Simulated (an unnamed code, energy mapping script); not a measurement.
## Spin model of TlCrO2 from collinear orders

How strongly do the moments of TlCrO2 couple under PBE+U (5.6 eV)? The plan is to run several orders and fit a Heisenberg model.

Main program and level: unnamed code; PBE with U = 5.6 eV on Cr d, ortho-atomic projectors; plane waves, U on orthogonalised atomic orbitals unless named otherwise, collinear spin, no spin–orbit coupling.

## Step 1: The structure

It takes space group P-3m1 (No. 164, trigonal). Conventional cell: a = 3.067 Å, b = 3.067 Å, c = 6.394 Å, α = 90.00°, β = 90.00°, γ = 120.00°. Cr has 6 O at 2.03 Å nearest. Nearest to Tl lie 6 O at 2.83 Å and 6 Tl at 3.07 Å. Nearest to O lie 3 Cr at 2.03 Å. invented: TlCrTe2 (P-3m1) with O for Te. Farther neighbours and most contacts between anions are not listed.

Coordinates:

```cif
data_structure
_symmetry_space_group_name_H-M 'P 1'
_symmetry_Int_Tables_number 1
_cell_length_a 3.0672
_cell_length_b 3.0672
_cell_length_c 6.3943
_cell_angle_alpha 90.000
_cell_angle_beta 90.000
_cell_angle_gamma 120.000
_cell_volume 52.10
loop_
_atom_site_label
_atom_site_type_symbol
_atom_site_fract_x
_atom_site_fract_y
_atom_site_fract_z
_atom_site_occupancy
Cr1 Cr 0.00000 0.00000 0.50000 1
Tl2 Tl 0.00000 0.00000 0.00000 1
O3 O 0.66667 0.33333 0.65419 1
O4 O 0.33333 0.66667 0.34581 1
```

This cell was built for the study (invented: TlCrTe2 (P-3m1) with O for Te), not taken from an experiment; the compound need not form in this structure.

The cell was relaxed beforehand in the unnamed code under PBEsol with U = 3.5 eV on Cr d, ortho-atomic projectors, from parallel moments.

A Hubbard U penalises fractional filling of the shell. It raises the cost of virtual hops to the neighbours, so couplings that rest on such hops usually weaken.

## Step 2: A run to fix the orbital filling

A corrected shell can settle in several orbital fillings. One parallel run, with an occupation width a fifth wider than the orders use, therefore is to supply the occupation matrices. All orders start from them.

The input, input.yaml:

```yaml
crystal:
  lattice:
    - [3.067179201, -2.45e-07, 0.0]
    - [-1.533589388, 2.656255228, 0.0]
    - [0.0, 0.0, 6.394272888]
  atoms:
    - { symbol: Cr, position: [0.0, 0.0, 0.5], spin: 3.0 }
    - { symbol: Tl, position: [0.0, 0.0, 0.0] }
    - { symbol: O, position: [0.666666667, 0.333333333, 0.654190471] }
    - { symbol: O, position: [0.333333333, 0.666666667, 0.345809529] }
magnetization:
  spin_polarized: true
kpoints:
  mp_grid: { grid: [12, 12, 5] }
hamiltonian:
  xc: pbe
  hubbard:
    sites: [{ species: Cr, l: d, u_eff: 5.6 }]
    projectors: ortho-atomic
scf:
  occupations: { method: fermi_dirac, width: 0.06 }
output:
  eigenvalues: true
```

On the command line:

```bash
> dft run input.yaml --threads 4 --pin off --max-ram 8192MiB --backend cpu --events-out ev --progress --plain --runs-dir out
```

Numbers of over 12 decimals in the logs are rounded to 6 here.

What it wrote:

```text
Engine: dft, aarch64-unknown-linux-gnu
Pseudopotentials: kind: paw
Pseudopotential: Cr, paw, valence charge 14, recommended cutoff 420 eV (normal), Cr.paw
Pseudopotential: Tl, paw, valence charge 13, recommended cutoff 420 eV (normal), Tl.paw
Pseudopotential: O, paw, valence charge 6, recommended cutoff 420 eV (normal), O.paw
Functional definition: PBE
  parameter kappa = 0.804
  parameter beta = 0.066725
  exchange = pbe_x(kappa = kappa, mu = beta*pi^2/3)
  correlation = pbe_c(beta = beta)
Crystal: 4 atoms, lattice volume = 52.095 Å³
Basis set: ecut = 420 eV, 1017 PW (Γ)
Bands: 26, of which v1, the nominal top of the filled ones, is band 20 counted from 1 (19 counted from 0)
Symmetry: 12 space group operations
Space group: P-3m1 (ITA 164), of the structure as read, at distance tolerance 3.7e-5 Å
Magnetic group: BNS 164.85 (UNI 1315), of the structure as read, at distance tolerance 3.7e-5 Å
k-points: 81 of 720
Non-local potential: Cr, projectors of the file, l = 0: 3, l = 1: 2, l = 2: 3, l = 3: 1
Non-local potential: Tl, projectors of the file, l = 0: 2, l = 1: 2, l = 2: 2, l = 3: 1
Non-local potential: O, projectors of the file, l = 0: 2, l = 1: 2, l = 2: 1
PAW form: soft (Blöchl's): semilocal exchange-correlation on the pseudo side does not see the compensation charge
PAW one-centre angular grid: Cr, 590 points (default); XC on 64 Gauss nodes
PAW one-centre angular grid: Tl, 590 points (default); XC on 64 Gauss nodes
PAW one-centre angular grid: O, 110 points (default); XC on 64 Gauss nodes
Initial density: superposition of atomic densities (chi_scale 0.1, normalization cell, long waves kept (reshape's long-wave potential 0.94 eV rms))
Starting moments: Σ|m| = 3 μB on 1 of 4 sites
Initial wavefunctions: pseudopotential atomic-orbital guess
Functional: x = pbe(κ = 0.804, μ = 0.219515), c = pbe(β = 0.066725)
SCF iter   1: F=—  HF=-15954.989713 eV  |F-HF|=—  |Δ(HF+E_count)|=         —  Δρ=1.06e-1 (↑1.06e-1 ↓3.88e-2)  dr2=2.56e1  dr2_m=1.03e0  M=1.939 μB ∫|m|=2.916 μB  β_m=0.30  ethr=3.10e-3  ⟨swp⟩=5.9  Hψ=17199  notcnv=0
preconditioner: auto → Kerker (q_TF=auto, 2.600 Å⁻¹)  [metal: Δε(μ)=0.015 eV  Ē_g=13.708 eV  σ=0.060 eV  W_gap=0.06  n_scr=22 (ndim 8)  ℏωp=28.6 eV  f_vac=0.000  D(μ)=2.97/eV (n_scr^D=36)]
spin=Collinear: Kerker preconditioning applied to the charge; magnetization (m = ρ↑ − ρ↓) channel mixes plain (no charge-response kernel on spin).
SCF iter   2: F=—  HF=-15953.728753 eV  |F-HF|=—  |Δ(HF+E_count)|=    1.26e0  Δρ=3.99e-2 (↑3.99e-2 ↓2.80e-2)  dr2=6.75e0  dr2_m=1.99e-1  M=2.413 μB ∫|m|=3.485 μB  β_m=1.00  ethr=3.10e-3  ⟨swp⟩=2.3  Hψ=9504  notcnv=0  defer=172
[...]
SCF iter  12: F=—  HF=-15953.980656 eV  |F-HF|=—  |Δ(HF+E_count)|=   4.09e-6  Δρ=8.98e-5 (↑8.98e-5 ↓6.68e-5)  dr2=9.60e-6  dr2_m=2.18e-7  M=2.991 μB ∫|m|=3.337 μB  β_m=0.89  ethr=5.18e-7  ⟨swp⟩=1.5  Hψ=5448  notcnv=0  defer=159
SCF iter  13: F=—  HF=-15953.980654 eV  |F-HF|=—  |Δ(HF+E_count)|=   1.90e-6  Δρ=5.01e-5 (↑5.01e-5 ↓3.20e-5)  dr2=6.74e-6  dr2_m=7.60e-8  M=2.991 μB ∫|m|=3.337 μB  β_m=0.92  ethr=2.46e-8  ⟨swp⟩=2.0  Hψ=7265  notcnv=0  defer=159
SCF iter  14: F=—  HF=-15953.980653 eV  |F-HF|=—  |Δ(HF+E_count)|=   7.66e-7  Δρ=1.67e-5 (↑1.27e-5 ↓1.67e-5)  dr2=1.86e-6  dr2_m=7.36e-9  M=2.991 μB ∫|m|=3.337 μB  β_m=0.96  ethr=1.73e-8  ⟨swp⟩=1.7  Hψ=5363  notcnv=0  defer=159
SCF iter  15: F=—  HF=-15953.980653 eV  |F-HF|=—  |Δ(HF+E_count)|=   3.89e-7  Δρ=8.92e-6 (↑8.92e-6 ↓3.45e-6)  dr2=1.43e-7  dr2_m=6.37e-9  M=2.991 μB ∫|m|=3.337 μB  β_m=0.98  ethr=4.78e-9  ⟨swp⟩=2.4  Hψ=5323  notcnv=0  defer=159
SCF iter  16: F=-15953.980653 eV  HF=-15953.980653 eV  |F-HF|=9.28e-11  |Δ(HF+E_count)|=   2.01e-8  Δρ=1.02e-6 (↑1.02e-6 ↓1.01e-6)  dr2=1.94e-9  dr2_m=1.04e-10  M=2.991 μB ∫|m|=3.337 μB  ethr=2.56e-10  ⟨swp⟩=6.8  Hψ=11660  notcnv=0
SCF 1 converged in 16 iterations: F = -15953.980653 eV  dr2 = 1.94e-9
[...]
SCF converged after 16 iterations
Magnetization: 2.9908 μB (20.9954 up, 18.0046 down)
Absolute magnetization: 3.3381 μB (∫|ρ↑−ρ↓|, with the PAW one-centre terms)
Spin contamination: 0.0584 ħ² per cell (⟨S²⟩ above its minimum at these occupations)
Per-site moments (μB) at R_I (Å): [(2.569472, 0.836056), (0.00815702, 1.168567), (-0.075762, 0.836056), (-0.075762, 0.836056)]
Free energy (F): -15953.980653 eV
Harris-Foulkes:  -15953.980653 eV  (|F-HF|=9.28e-11)
Internal energy: -15953.978920 eV  (E = F + TS)
E sigma→0 (E₀):  -15953.979786 eV
Entropy (-TS):   -0.001733 eV (-0.433 meV/atom)
Fermi energy:    11.448116 eV
--- Per-component energies (eV) ---
  E_band       = -182.804274
  E_kinetic    = 1024.122380
  E_local      = -3228.062137  (includes V_loc(G=0)·N_el)
  E_nonlocal   = 493.983565
  E_hartree    = 1311.303093
  E_xc         = -518.296339
  E_vxc        = -508.827283  (∫ρ·V_xc dr)
  E_hubbard    = 2.812082  (on-site DFT+U / exact-exchange correction)
  E_vhub       = -6.339022  (the Hubbard potential's part of the band-sum identity)
  E_paw        = -11674.298348  (= ΣΔE_a)
  E_vpaw       = -580.293841  (= ΣTr[D̂ρ^β])
  E_aug_tail   = 0.005095  (compensation charges beyond the density's cutoff)
  E_ewald      = -3365.548312
  E_smearing   = -0.001733  (= −TS)
  E_closure    = -0.000000  (closes the sum)
  Σ components = -15953.980653   (vs F -15953.980653, Δ=0.00e0)
--- Band table (eV; the first three rows and the last of 162) ---
  k-point 0 ↑: bands = [... 16 lower, 8.8731, 8.8731, 10.4088, 10.4088, 10.9640, 15.4690, 15.4690, 15.6641, ... 2 higher]
  k-point 1 ↑: bands = [... 16 lower, 8.8653, 9.5239, 10.4227, 10.4227, 10.9668, 15.1386, 15.4631, 15.4631, ... 2 higher]
  k-point 2 ↑: bands = [... 16 lower, 8.8529, 10.4018, 10.4440, 10.4440, 11.0745, 14.2633, 15.4534, 15.4534, ... 2 higher]
  k-point 80 ↓: bands = [... 16 lower, 9.2460, 10.9671, 13.7083, 13.7083, 16.0520, 16.7881, 16.7881, 17.2756, ... 2 higher]
Occupation matrices written to <dir>
```

Run time: 5.2 s. Hardware: 4 threads of Arm Neoverse V1, shared host; peak memory 0.5 GiB; 19 s of CPU time.

This step gave:

```yaml
final_state: ferromagnetic
electrons_in_the_corrected_shells: 4.273 e
largest_moment: 2.569 μB
```

## Step 3: Order 1: parallel, cell A of 8 atoms

The parallel order is the zero of energy for this cell and mesh.

The input, input.yaml:

```yaml
crystal:
  lattice:
    - [-3.067179201, 2.45e-07, 0.0]
    - [4.25e-07, 5.312510211, 0.0]
    - [1.533589388, -2.656255228, -6.394272888]
  atoms:
    - { symbol: Cr, position: [0.75, 0.75, 0.5], spin: 3.0 }
    - { symbol: Cr, position: [0.25, 0.25, 0.5], spin: 3.0 }
    - { symbol: Tl, position: [0.0, 0.0, 0.0] }
    - { symbol: Tl, position: [0.5, 0.5, 0.0] }
    - { symbol: O, position: [0.172904764, 0.839571431, 0.345809529] }
    - { symbol: O, position: [0.672904764, 0.339571431, 0.345809529] }
    - { symbol: O, position: [0.827095236, 0.160428569, 0.654190471] }
    - { symbol: O, position: [0.327095236, 0.660428569, 0.654190471] }
magnetization:
  spin_polarized: true
kpoints:
  mp_grid: { grid: [11, 7, 11] }
hamiltonian:
  xc: pbe
  hubbard:
    sites:
      - { species: Cr, l: d, u_eff: 5.6 }
      - { site: 0, l: d, u_eff: 5.6, starting_ns: [{ spin: up, occupation_matrix: cr1_major }, { spin: down, occupation_matrix: cr1_minor }] }
      - { site: 1, l: d, u_eff: 5.6, starting_ns: [{ spin: up, occupation_matrix: cr1_major }, { spin: down, occupation_matrix: cr1_minor }] }
    projectors: ortho-atomic
    occupation_matrices:
      cr1_major:
        matrix:
          - [0.987, 0.0, 0.0, 0.0, 0.0]
          - [0.0, 0.61, 0.0, 0.0, 0.315]
          - [0.0, 0.0, 0.61, 0.315, 0.0]
          - [0.0, 0.0, 0.315, 0.724, 0.0]
          - [0.0, 0.315, 0.0, 0.0, 0.724]
      cr1_minor:
        matrix:
          - [0.061, 0.0, 0.0, 0.0, 0.0]
          - [0.0, 0.146, 0.0, 0.0, -0.074]
          - [0.0, 0.0, 0.146, -0.074, 0.0]
          - [0.0, 0.0, -0.074, 0.132, 0.0]
          - [0.0, -0.074, 0.0, 0.0, 0.132]
scf:
  occupations: { method: fermi_dirac, width: 0.05 }
output:
  eigenvalues: true
```

What it wrote:

```text
[...]
Crystal: 8 atoms, lattice volume = 104.191 Å³
Basis set: ecut = 420 eV, 2041 PW (Γ)
Bands: 51, of which v1, the nominal top of the filled ones, is band 39 counted from 1 (38 counted from 0)
Symmetry: 8 space group operations
[...]
k-points: 234 of 847
[...]
Starting moments: Σ|m| = 6 μB on 2 of 8 sites
[...]
SCF iter   1: F=—  HF=-31912.050093 eV  |F-HF|=—  |Δ(HF+E_count)|=         —  Δρ=1.03e-1 (↑1.03e-1 ↓3.82e-2)  dr2=4.54e1  dr2_m=1.93e0  M=4.247 μB ∫|m|=5.605 μB  β_m=0.30  ethr=3.10e-3  ⟨swp⟩=7.2  Hψ=88491  notcnv=0  defer=4
[...]
SCF iter  14: F=-31907.960559 eV  HF=-31907.960559 eV  |F-HF|=2.38e-9  |Δ(HF+E_count)|=   1.71e-7  Δρ=2.49e-6 (↑1.88e-6 ↓2.49e-6)  dr2=7.07e-9  dr2_m=2.29e-9  M=5.988 μB ∫|m|=6.674 μB  ethr=1.28e-10  ⟨swp⟩=9.4  Hψ=73820  notcnv=0
SCF 1 converged in 14 iterations: F = -31907.960559 eV  dr2 = 7.07e-9
[...]
SCF converged after 14 iterations
Magnetization: 5.9880 μB (41.9940 up, 36.0060 down)
Absolute magnetization: 6.6754 μB (∫|ρ↑−ρ↓|, with the PAW one-centre terms)
[...]
Per-site moments (μB) at R_I (Å): [(2.569595, 0.836056), (2.569595, 0.836056), (0.00848843, 1.168567), (0.00848843, 1.168567), (-0.074781, 0.836056), (-0.074781, 0.836056), (-0.074781, 0.836056), (-0.074781, 0.836056)]
Free energy (F): -31907.960559 eV
[...]
Internal energy: -31907.958489 eV  (E = F + TS)
E sigma→0 (E₀):  -31907.959524 eV
Entropy (-TS):   -0.002070 eV (-0.259 meV/atom)
Fermi energy:    11.436084 eV
[...]
--- Specified on-site occupations, and those of the state reported ---
  electrons in the specified blocks: 8.5440 specified, 8.5449 found
  site 0 (l=d) ↑: largest change of an orbital's occupation 0.0007; electrons 3.6550 specified, 3.6560 found; spectral distance 0.0010
[...]
site 1 (l=d) ↓: largest change of an orbital's occupation 0.0005; electrons 0.6170 specified, 0.6165 found; spectral distance 0.0008
[...]
--- Band table (eV; the first three rows and the last of 468) ---
  k-point 0 ↑: bands = [... 35 lower, 9.2246, 9.6030, 9.6396, 10.0168, 10.4099, 10.4099, 10.9643, 11.6770, ... 8 higher]
  k-point 1 ↑: bands = [... 35 lower, 9.2251, 9.5216, 9.7546, 10.0671, 10.4134, 10.4134, 10.9639, 11.6987, ... 8 higher]
  k-point 2 ↑: bands = [... 35 lower, 9.3988, 9.4256, 9.9399, 10.1616, 10.4217, 10.4217, 10.9655, 11.7569, ... 8 higher]
  k-point 233 ↓: bands = [... 35 lower, 10.3988, 12.0326, 12.2613, 15.7311, 16.0719, 16.8423, 16.8725, 16.9261, ... 8 higher]
Occupation matrices written to <dir>
```

It took 61 s on 4 threads; peak memory 2 GiB.

Spin moment in the sphere by atom:

| atom | spin moment in the sphere (μB) |
| --- | --- |
| Cr1 | 2.57 |
| Cr2 | 2.57 |
| Tl3 | 0.01 |
| Tl4 | 0.01 |
| O5 | -0.07 |
| O6 | -0.07 |
| O7 | -0.07 |
| O8 | -0.07 |

The run ends ferromagnetic.

## Step 4: Run 2 (compensated +−; cell A, 8 atoms)

This order reverses 4 of the 6 neighbours at 3.07 Å, 4 of the 6 neighbours at 5.31 Å and 2 of the 2 neighbours at 6.39 Å, counted for an average magnetic atom.

Changes to input.yaml since step 3:

```diff
@@ -7,3 +7,3 @@
     - { symbol: Cr, position: [0.75, 0.75, 0.5], spin: 3.0 }
-    - { symbol: Cr, position: [0.25, 0.25, 0.5], spin: 3.0 }
+    - { symbol: Cr, position: [0.25, 0.25, 0.5], spin: -3.0 }
     - { symbol: Tl, position: [0.0, 0.0, 0.0] }
@@ -24,3 +24,3 @@
       - { site: 0, l: d, u_eff: 5.6, starting_ns: [{ spin: up, occupation_matrix: cr1_major }, { spin: down, occupation_matrix: cr1_minor }] }
-      - { site: 1, l: d, u_eff: 5.6, starting_ns: [{ spin: up, occupation_matrix: cr1_major }, { spin: down, occupation_matrix: cr1_minor }] }
+      - { site: 1, l: d, u_eff: 5.6, starting_ns: [{ spin: up, occupation_matrix: cr1_minor }, { spin: down, occupation_matrix: cr1_major }] }
     projectors: ortho-atomic
```

What it wrote:

```text
[...]
Crystal: 8 atoms, lattice volume = 104.191 Å³
Basis set: ecut = 420 eV, 2041 PW (Γ)
Bands: 51, of which v1, the nominal top of the filled ones, is band 39 counted from 1 (38 counted from 0)
Symmetry: 4 space group operations
[...]
k-points: 234 of 847
[...]
Starting moments: Σ|m| = 6 μB on 2 of 8 sites
Starting magnetic order: antiferromagnet; a translation exchanges its spin sublattices: spin-degenerate at every k-point
[...]
SCF iter   1: F=—  HF=-31911.918231 eV  |F-HF|=—  |Δ(HF+E_count)|=         —  Δρ=7.62e-2 (↑7.62e-2 ↓7.62e-2)  dr2=4.48e1  dr2_m=1.73e0  M=0.000 μB ∫|m|=5.278 μB  β_m=0.30  ethr=3.10e-3  ⟨swp⟩=6.0  Hψ=43729  notcnv=0  defer=65
[...]
SCF iter  14: F=-31907.926862 eV  HF=-31907.926862 eV  |F-HF|=3.22e-9  |Δ(HF+E_count)|=   2.26e-7  Δρ=2.28e-6 (↑2.28e-6 ↓2.28e-6)  dr2=8.08e-9  dr2_m=2.62e-9  M=0.000 μB ∫|m|=6.499 μB  ethr=1.28e-10  ⟨swp⟩=9.1  Hψ=37170  notcnv=0
SCF 1 converged in 14 iterations: F = -31907.926862 eV  dr2 = 8.08e-9
[...]
SCF converged after 14 iterations
Magnetization: 0.0000 μB (39.0000 up, 39.0000 down)
Absolute magnetization: 6.5165 μB (∫|ρ↑−ρ↓|, with the PAW one-centre terms)
[...]
Per-site moments (μB) at R_I (Å): [(2.536365, 0.836056), (-2.536365, 0.836056), (2.3904958092149326e-16, 1.168567), (-2.388974293799624e-16, 1.168567), (-0.022239, 0.836056), (0.022239, 0.836056), (0.022239, 0.836056), (-0.022239, 0.836056)]
Free energy (F): -31907.926862 eV
[...]
Internal energy: -31907.926651 eV  (E = F + TS)
E sigma→0 (E₀):  -31907.926756 eV
Entropy (-TS):   -0.000210 eV (-0.026 meV/atom)
Fermi energy:    11.413175 eV
[...]
--- Specified on-site occupations, and those of the state reported ---
  electrons in the specified blocks: 8.5440 specified, 8.5400 found
[...]
--- Band table (eV; the first three rows and the last of 468) ---
  k-point 0 ↑: bands = [... 35 lower, 10.0181, 10.2742, 10.3471, 10.3483, 11.5568, 14.9905, 15.2003, 15.6940, ... 8 higher]
  k-point 1 ↑: bands = [... 35 lower, 10.0229, 10.3138, 10.3509, 10.3517, 11.5972, 14.9993, 15.2032, 15.5646, ... 8 higher]
  k-point 2 ↑: bands = [... 35 lower, 10.0898, 10.3582, 10.3599, 10.4214, 11.6969, 15.0207, 15.2109, 15.2506, ... 8 higher]
  k-point 233 ↓: bands = [... 35 lower, 9.7490, 9.8709, 10.2677, 10.3375, 12.0428, 12.3145, 14.7176, 15.0433, ... 8 higher]
Occupation matrices written to <dir>
```

It took 30 s on 4 threads; peak memory 1.9 GiB.

Spin moment in the sphere by atom:

| atom | spin moment in the sphere (μB) |
| --- | --- |
| Cr1 | 2.54 |
| Cr2 | -2.54 |
| Tl3 | 0.00 |
| Tl4 | 0.00 |
| O5 | -0.02 |
| O6 | 0.02 |
| O7 | 0.02 |
| O8 | -0.02 |

The run ends antiferromagnetic, 16.38 meV a magnetic atom above the parallel order of its cell.

## Step 5: Run 3 (parallel; cell B, 12 atoms)

A new cell needs its own zero of energy.

The input, input.yaml:

```yaml
crystal:
  lattice:
    - [-3.067179201, 2.45e-07, 0.0]
    - [0.0, 0.0, -6.394272888]
    - [1.533588963, -7.968765439, 0.0]
  atoms:
    - { symbol: Cr, position: [0.333333333, 0.5, 0.666666667], spin: 3.0 }
    - { symbol: Cr, position: [0.666666667, 0.5, 0.333333333], spin: 3.0 }
    - { symbol: Cr, position: [0.0, 0.5, 0.0], spin: 3.0 }
    - { symbol: Tl, position: [0.333333333, 0.0, 0.666666667] }
    - { symbol: Tl, position: [0.666666667, 0.0, 0.333333333] }
    - { symbol: Tl, position: [0.0, 0.0, 0.0] }
    - { symbol: O, position: [0.777777777, 0.345809529, 0.555555556] }
    - { symbol: O, position: [0.111111111, 0.345809529, 0.222222222] }
    - { symbol: O, position: [0.444444444, 0.345809529, 0.888888889] }
    - { symbol: O, position: [0.222222223, 0.654190471, 0.444444444] }
    - { symbol: O, position: [0.555555556, 0.654190471, 0.111111111] }
    - { symbol: O, position: [0.888888889, 0.654190471, 0.777777778] }
magnetization:
  spin_polarized: true
kpoints:
  mp_grid: { grid: [10, 5, 10] }
hamiltonian:
  xc: pbe
  hubbard:
    sites:
      - { species: Cr, l: d, u_eff: 5.6 }
      - { site: 0, l: d, u_eff: 5.6, starting_ns: [{ spin: up, occupation_matrix: cr1_major }, { spin: down, occupation_matrix: cr1_minor }] }
      - { site: 1, l: d, u_eff: 5.6, starting_ns: [{ spin: up, occupation_matrix: cr1_major }, { spin: down, occupation_matrix: cr1_minor }] }
      - { site: 2, l: d, u_eff: 5.6, starting_ns: [{ spin: up, occupation_matrix: cr1_major }, { spin: down, occupation_matrix: cr1_minor }] }
    projectors: ortho-atomic
    occupation_matrices:
      cr1_major:
        matrix:
          - [0.987, 0.0, 0.0, 0.0, 0.0]
          - [0.0, 0.61, 0.0, 0.0, 0.315]
          - [0.0, 0.0, 0.61, 0.315, 0.0]
          - [0.0, 0.0, 0.315, 0.724, 0.0]
          - [0.0, 0.315, 0.0, 0.0, 0.724]
      cr1_minor:
        matrix:
          - [0.061, 0.0, 0.0, 0.0, 0.0]
          - [0.0, 0.146, 0.0, 0.0, -0.074]
          - [0.0, 0.0, 0.146, -0.074, 0.0]
          - [0.0, 0.0, -0.074, 0.132, 0.0]
          - [0.0, -0.074, 0.0, 0.0, 0.132]
scf:
  occupations: { method: fermi_dirac, width: 0.05 }
output:
  eigenvalues: true
```

What it wrote:

```text
[...]
Crystal: 12 atoms, lattice volume = 156.286 Å³
Basis set: ecut = 420 eV, 3071 PW (Γ)
Bands: 76, of which v1, the nominal top of the filled ones, is band 59 counted from 1 (58 counted from 0)
Symmetry: 12 space group operations
[...]
k-points: 141 of 500
[...]
Starting moments: Σ|m| = 9 μB on 3 of 12 sites
[...]
k-point 1 ↑: bands = [... 55 lower, 10.2992, 10.3094, 10.3351, 10.3651, 10.4211, 10.6712, 10.9361, 11.0187, ... 13 higher]
  k-point 2 ↑: bands = [... 55 lower, 10.1741, 10.2684, 10.3300, 10.4125, 10.4496, 10.5471, 11.0642, 11.1221, ... 13 higher]
  k-point 140 ↓: bands = [... 55 lower, 12.7503, 13.5562, 15.6934, 15.8674, 15.9417, 16.5170, 16.7559, 16.8837, ... 13 higher]
Occupation matrices written to <dir>
[key lines of the parts left out:]
SCF converged after 14 iterations
Magnetization: 8.9796 μB (62.9898 up, 54.0102 down)
Free energy (F): -47861.940570 eV
Fermi energy:    11.429610 eV
```

Run time: 95 s. Hardware: 4 threads; peak memory 2.7 GiB; 6 min of CPU time.

The run ends ferromagnetic. For each magnetic atom its energy differs from the parallel run of the first cell by 0.13 meV, an error that one common reference would have brought in.

(Part 1 of 2 ends here.)

[Logs and program files are shortened in this print: banners, set-up blocks, solver, clock and traceback lines can be left out without a mark of their own.]

[Logs are printed without paths, hosts, clocks, repeated set-up lines and the standing remarks that a program may print on its own settings, such as how far it seeks lower states.]

[Hosts, paths, dates, database ids (printed as entryN), source tags and the programs' standing remarks are cut or masked in the printed files.]

[Where a cell is said to come from a database of computed structures, the database is the Materials Project.]
